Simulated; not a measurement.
# MgO (Fm-3m): Sr_Mg, q = +1, part 2 of 2

Aim: the structure, spin and electronic states of Sr_Mg in MgO (Fm-3m) with charge +1. The model is a cell of 54 host atoms with 1 Mg taken out and 1 Sr put in.

Plane-wave PAW DFT, r2SCAN; relaxation and single points of a defect supercell at fixed charge in a uniform background.

So far: Starting point; Relaxing the atoms, r2SCAN.

## 3. Single point

Level of this step: plane-wave PAW DFT, r2SCAN; single point of a charged defect supercell on the structure relaxed with r2SCAN; PAW set soft_1.

Defect states can disperse in a cell of this size, so the energy is taken again at a 2×2×2 shifted mesh, on the relaxed structure. This run also reports how far each state near the gap is spread, and the spin density at the nuclei.

The sampling is now a 2×2×2 shifted mesh.

Input file qp1_M1.point/input.yaml:

```yaml
crystal:
  checkpoint: "../qp1_M1.relax.run"
  host: checkpoint
total_charge: 1
basis:
  ecutwfc: 500
  xc_grid: 2
hamiltonian:
  xc: r2scan
  pseudopotentials: { kind: paw, paw: { folder: soft_1 } }
kpoints:
  mp_grid: { grid: [2, 2, 2], shift: [0.5, 0.5, 0.5] }
magnetization:
  spin_polarized: true
  initial_magnetization: 1
  spin_locking: { lock_magnetization: hard }
scf:
  occupations: { method: fermi_dirac, width: 0.01 }
  max_iter: 60
output:
  forces: true
  eigenvalues: true
  charged_corrections:
    epsilon: 3.24
    static_epsilon: 10.37
    defect_position: [0.666667, 0.666667, 0.333333]
  eigenstates: { localisation: true }
  populations: true
  efg: {}
checkpoint:
  read: "../qp1_M1.relax.run"
  write: "../qp1_M1.point.run"
  compress: false
  write_wavefunctions: false
  write_every: 100000
```

The run is started by

```sh
$ dft run input.yaml --threads 4 --pin off --max-ram 7536MiB --backend cpu --events-out ev --progress --plain --runs-dir out
```

Numbers of over 12 decimals in the logs are rounded to 6 here.

What it wrote:

```text
[...]
crystal.checkpoint: the structure is that of <dir>, a `relax` run, at its step 5: its result, under r2scan at a charge of 1 e; 54 atoms read, 0 with a starting moment; crystal.structure_sha256 for this input is
Sr: output.efg is read without spin–orbit coupling, which moves field gradients at and beside such atoms by some per cent and up to a factor of two; PAW files take it under magnetization.noncollinear and magnetization.spin_orbit
[...]
Crystal: 54 atoms, lattice volume = 502.776 Å³
Basis set: ecut = 500 eV, 12675 PW (Γ), exchange–correlation on 144×144×144 points (8 copies of the dense FFT grid, shifted against one another)
Bands: 270, of which v1, the nominal top of the filled ones, is band 216 counted from 1 (215 counted from 0)
Symmetry: 1 space group operations
[...]
k-points: 4 of 8 (time reversal used)
[...]
Stability of the state it starts from, as read at its close in the collinear treatment: not read, because the mixer in use, unlike msr1, does not test its closes by its own steps (another_mixer); its run was given moments
Starting moments: Σ|m| = 1 μB on 54 of 54 sites; this step starts from the density that it was given
[...]
SCF iter  14: F=-69088.419170 eV  HF=-69088.419170 eV  |F-HF|=4.26e-9  |Δ(HF+E_count)|=   1.72e-8  Δρ=1.02e-6 (↑9.47e-7 ↓1.02e-6)  dr2=1.05e-8  dr2_τ=2.14e-10  dr2_m=2.18e-10  M=1.000 μB ∫|m|=1.140 μB  ethr=7.95e-12  ⟨swp⟩=3.2  Hψ=4584  notcnv=0
SCF 1 converged in 14 iterations: F = -69088.419170 eV  dr2 = 1.05e-8
[...]
this state was not tested for a lower state beside it, because the mixer in use, unlike msr1, does not test its closes by its own steps (another_mixer; see scf.mixing.algorithm and scf.lower_state_search)
SCF converged after 14 iterations
Magnetization: 1.0000 μB (216.0000 up, 215.0000 down)
Absolute magnetization: 1.1382 μB (∫|ρ↑−ρ↓|, with the PAW one-centre terms)
[...]
Per-site moments (μB) at R_I (Å): [(0.000159034, 0.808017), (0.045657, 0.854894), (-0.000306952, 0.865948), [... 51 left out ...]
Free energy (F): -69088.419170 eV
[...]
Internal energy: -69088.414698 eV  (E = F + TS)
E sigma→0 (E₀):  -69088.416934 eV
Entropy (-TS):   -0.004472 eV (-0.083 meV/atom)
Fermi energy:    7.917387 (↑ 11.073701, ↓ 7.917387) eV
[...]
--- Forces (eV/Å), atoms counted from 1 ---
  atom   1  Mg     0.00233574    -0.00495995     0.11970870
  atom   2  O     -0.00053151     0.00694235    -0.00232049
  [... 12 atoms left out ...]
  atom  15  Mg    -0.00880616     0.05968859     0.00812607
  [... 12 atoms left out ...]
  atom  28  O      0.01926394     0.00691228     0.13939791
  [... 3 atoms left out ...]
  atom  32  O     -0.07035578     0.05677266     0.01021725
  [... 1 atom left out ...]
  atom  34  O     -0.06330582     0.06938195    -0.02141960
  [... 2 atoms left out ...]
  atom  37  Mg    -0.02860697    -0.08244540     0.01562582
  [... 1 atom left out ...]
  atom  39  Mg     0.07082595    -0.00187368     0.01704429
  [... 4 atoms left out ...]
  atom  44  O      0.06289875    -0.06367219     0.02243378
  [... 1 atom left out ...]
  atom  46  O      0.07905608    -0.04559743    -0.00438007
  [... 3 atoms left out ...]
  atom  50  O     -0.02036001    -0.00938643    -0.13801019
  atom  51  Sr     0.00604025    -0.00635374     0.00060350
  [... 3 atoms left out ...]
  max |Σ_I F_I| component: 1.32e-2 eV/Å
--- PAW observables at the nuclei: V_zz in 10²¹ V/m², potentials from the cell's mean, atoms counted from 1 ---
  [... 28 lines on atoms farther from the defect left out ...]
  atom  15  Mg V_zz =    +0.478537   η = 0.4229   by run symmetry: allowed
            electrostatic potential = -1105.989795 V   contact ρ = 7811.534829 e/Å³   contact ρ_s (e/Å³): all electrons -0.027678, valence -0.026705
  [... 24 lines on atoms farther from the defect left out ...]
  atom  28  O  V_zz =    -2.570802   η = 0.0959   by run symmetry: allowed
[...]
atom  32  O  V_zz =    -1.716038   η = 0.0866   by run symmetry: allowed
[...]
atom  34  O  V_zz =    -1.827473   η = 0.0953   by run symmetry: allowed
[...]
atom  37  Mg V_zz =    +0.465734   η = 0.5776   by run symmetry: allowed
[...]
atom  39  Mg V_zz =    +0.472153   η = 0.4811   by run symmetry: allowed
[...]
atom  44  O  V_zz =    -1.833678   η = 0.0843   by run symmetry: allowed
[...]
atom  46  O  V_zz =    -1.719614   η = 0.0971   by run symmetry: allowed
[...]
atom  50  O  V_zz =    -2.568842   η = 0.0925   by run symmetry: allowed
[...]
atom  51  Sr V_zz =    -2.952201   η = 0.1698   by run symmetry: allowed
[...]
--- Charged-cell corrections in eV (Makov–Payne, q = +1.000 e, ε = 3.240 of the electrons, 10.370 with the ions) ---
[...]
E_corr1          = +0.807157  (monopole, q²α_M/2εL)
  F Makov-Payne    = n/a  (the rows are of the electrons' constant alone; dft place-levels tells what screens the charge)
[...]
--- Band table (eV; the first three rows and the last of 8) ---
[...]
[... further k-points left out ...]
--- Löwdin populations: 54 sites ---
  site symbol       q [e]    m [muB]
     0     Mg      8.4278    -0.0019
     1      O      7.3955     0.0501
  [... 12 atoms left out ...]
    14     Mg      8.4341    -0.0017
  [... 12 atoms left out ...]
    27      O      7.3800     0.0620
  [... 3 atoms left out ...]
    31      O      7.3598     0.0946
  [... 1 atom left out ...]
    33      O      7.3623     0.0905
  [... 2 atoms left out ...]
    36     Mg      8.4339    -0.0017
  [... 1 atom left out ...]
    38     Mg      8.4341    -0.0017
  [... 4 atoms left out ...]
    43      O      7.3628     0.0898
  [... 1 atom left out ...]
    45      O      7.3594     0.0951
  [... 3 atoms left out ...]
    49      O      7.3798     0.0622
    50     Sr      8.2523     0.0115
  [... 3 atoms left out ...]
  spilling = 0.008770 (of n_electrons = 431.000000)
```

The job ended after 2.4 min (4 threads of Arm Neoverse V2, shared host; peak memory 3.9 GiB).

In the SCF lines HF is the Harris–Foulkes energy and dr2 the Hartree energy of the density residual, in eV; the loop may stop once dr2 is under the threshold and the program's other checks hold. Hψ counts applications of the Hamiltonian.

Under r2SCAN at a 2×2×2 shifted mesh the largest force component on this structure is 0.14 eV/Å, so it isn't at rest in these settings.

From eigenstates.tsv, first k-point; energies on the run's zero. The participation number counts the atoms that a state is spread over, of 54; bands count from 0.

| spin | band | energy (eV) | occupation | participation | largest share on | share |
| --- | --- | --- | --- | --- | --- | --- |
| down | 208 | 7.523 | 1.00 | 22.4 | O36 | 0.06 |
| down | 209 | 7.657 | 1.00 | 22.0 | O28 | 0.08 |
| down | 210 | 7.662 | 1.00 | 28.8 | O20 | 0.05 |
| down | 211 | 7.663 | 1.00 | 30.1 | O54 | 0.05 |
| down | 212 | 7.721 | 1.00 | 21.2 | O50 | 0.10 |
| down | 213 | 7.724 | 1.00 | 21.6 | O34 | 0.08 |
| down | 214 | 8.019 | 0.00 | 24.4 | O50 | 0.08 |
| down | 215 | 8.041 | 0.00 | 22.6 | O46 | 0.08 |
| down | 216 | 14.261 | 0.00 | 53.3 | O26 | 0.02 |
| down | 217 | 16.054 | 0.00 | 6.9 | Sr51 | 0.35 |
| down | 218 | 16.152 | 0.00 | 9.8 | Sr51 | 0.29 |
| up | 210 | 7.566 | 1.00 | 22.9 | O34 | 0.10 |
| up | 211 | 7.589 | 1.00 | 29.4 | O50 | 0.05 |
| up | 212 | 7.591 | 1.00 | 28.6 | O20 | 0.05 |
| up | 213 | 7.599 | 1.00 | 16.6 | O50 | 0.13 |
| up | 214 | 7.898 | 1.00 | 29.7 | O4 | 0.04 |
| up | 215 | 7.903 | 1.00 | 29.2 | O28 | 0.05 |
| up | 216 | 14.239 | 0.00 | 53.3 | O26 | 0.02 |
| up | 217 | 16.043 | 0.00 | 6.9 | Sr51 | 0.35 |
| up | 218 | 16.134 | 0.00 | 10.0 | Sr51 | 0.28 |
| up | 219 | 16.145 | 0.00 | 5.7 | Sr51 | 0.39 |
| up | 220 | 16.164 | 0.00 | 31.7 | Sr51 | 0.12 |

Valence electrons by atom (Löwdin), nearest atoms first, with the excess over far atoms of the same element, which can also hold differences between inequivalent host sites (the log counts sites from 0):

| atom | distance from the centre (Å) | electrons | excess |
| --- | --- | --- | --- |
| Sr51 | 0.01 | 8.252 | - |
| O46 | 2.27 | 7.359 | -0.047 |
| O34 | 2.27 | 7.362 | -0.044 |
| O32 | 2.28 | 7.360 | -0.046 |
| O44 | 2.28 | 7.363 | -0.043 |
| O50 | 2.28 | 7.380 | -0.026 |
| O28 | 2.29 | 7.380 | -0.026 |
| Mg39 | 3.02 | 8.434 | 0.004 |

The largest moments in the atoms' spheres: O46 0.08, O32 0.08, O34 0.08, O44 0.08, O50 0.05, O28 0.05 μB.

Contact couplings A = (2/3) μ0 ge μB gN μN ρs / (2S h), for each element's most abundant magnetic isotope:

| atom | isotope | distance from the centre (Å) | contact spin density (e/Å³) | A (MHz) |
| --- | --- | --- | --- | --- |
| O46 | 17O | 2.27 | 0.0788 | -7.1 |
| O32 | 17O | 2.28 | 0.0785 | -7.0 |
| O34 | 17O | 2.27 | 0.0745 | -6.7 |
| O44 | 17O | 2.28 | 0.0740 | -6.6 |
| Sr51 | 87Sr | 0.01 | -0.168 | 4.8 |
| O50 | 17O | 2.28 | 0.0488 | -4.4 |
| O28 | 17O | 2.29 | 0.0486 | -4.4 |
| O4 | 17O | 4.70 | 0.0398 | -3.6 |
| O2 | 17O | 4.71 | 0.0389 | -3.5 |
| O42 | 17O | 4.70 | 0.0290 | -2.6 |

From the caveats of place-levels on the r2SCAN run of this state at a 2×2×2 shifted mesh, each cut to its opening words:

- charge +1 (1 μB): it parts from the run at its places by a charge that spreads by about 2.4 Å along one vector (1.3 Å or more is wide), by its potential at epsilon 3.24, taken [...]
- charge +1 (1 μB): a band-filling correction moves a carrier to the host's band edge, which changes its energy by -0.200 eV
- charge +1 (1 μB): its alignment with the host at atomic sites is doubtful: the cell is too small to show whether the defect's potential has decayed: take a larger one
- charge +1 (1 μB): flagged: stability check not made

## 4. Results

```
charge                                                                 : +1
total moment                                                           : 1.00 μB, locked in the input
energy gained in the first finished relaxation of this state as set up : 3.04 eV, from the randomly displaced start
largest displacement from the ideal sites                              : 0.18 Å
neighbours of Sr51                                                     : O 2.27, O 2.27, O 2.27, O 2.27, O 2.28, O 2.28 Å
move of Sr51 off its site                                              : 0.00 Å
states at the filling edge                                             : filled in part
largest moment in an atom's sphere                                     : 0.08 μB on O46; 3 others come within a tenth of that
```

**Reading.** At charge +1 the cell relaxes by 3.04 eV from its start (a figure that depends in part on that start) in its first finished relaxation; after the last one (r2SCAN) atoms stand up to 0.18 Å from the ideal sites. place-levels (r2SCAN) holds charge +1 at 1 μB, and puts (+1/0) at 0.00 eV (with band filling) above the valence top, with a gap of 5.68 eV. The energy fell by 3.044 eV from the randomly displaced start; against the sites as typed, O50 ends farthest off, by 0.18 Å, once the mean shift is taken out. Against a neutral run at the same places, place-levels reads the difference in charge as wide (2.41 Å where it is widest against the cell, wide from 1.26 Å); the carrier so read can be that of either run. Under r2SCAN at a 2×2×2 shifted mesh, some levels at the filling edge are filled in part, under a smearing of 0.01 eV. Under r2SCAN at a 2×2×2 shifted mesh, the place-levels run that reads this state adds a band-filling term of -0.20 eV, which it does where it finds carriers beyond a band edge of the host. Under r2SCAN the spin or a carrier reads as spread out; as far as it is, those hyperfine couplings shrink as the cell grows and aren't those of a centre alone. What this leaves open: the images are only 8.9 Å apart; r2SCAN makes the gap too small and tends to spread out bound carriers; force components of up to 0.14 eV/Å remain in a run at the final settings.

[Logs are printed without paths, hosts, clocks, repeated set-up lines and the standing remarks that a program may print on its own settings, such as how far it seeks lower states.]

[Hosts, paths, dates, database ids (printed as entryN), source tags and the programs' standing remarks are cut or masked in the printed files.]

[A defect's name tells the site on which it was built; relaxed atoms can leave that site.]

[For some hosts the program warned that the k-mesh of the response run may be too coarse for force constants and the static dielectric constant; such warnings are not shown here.]
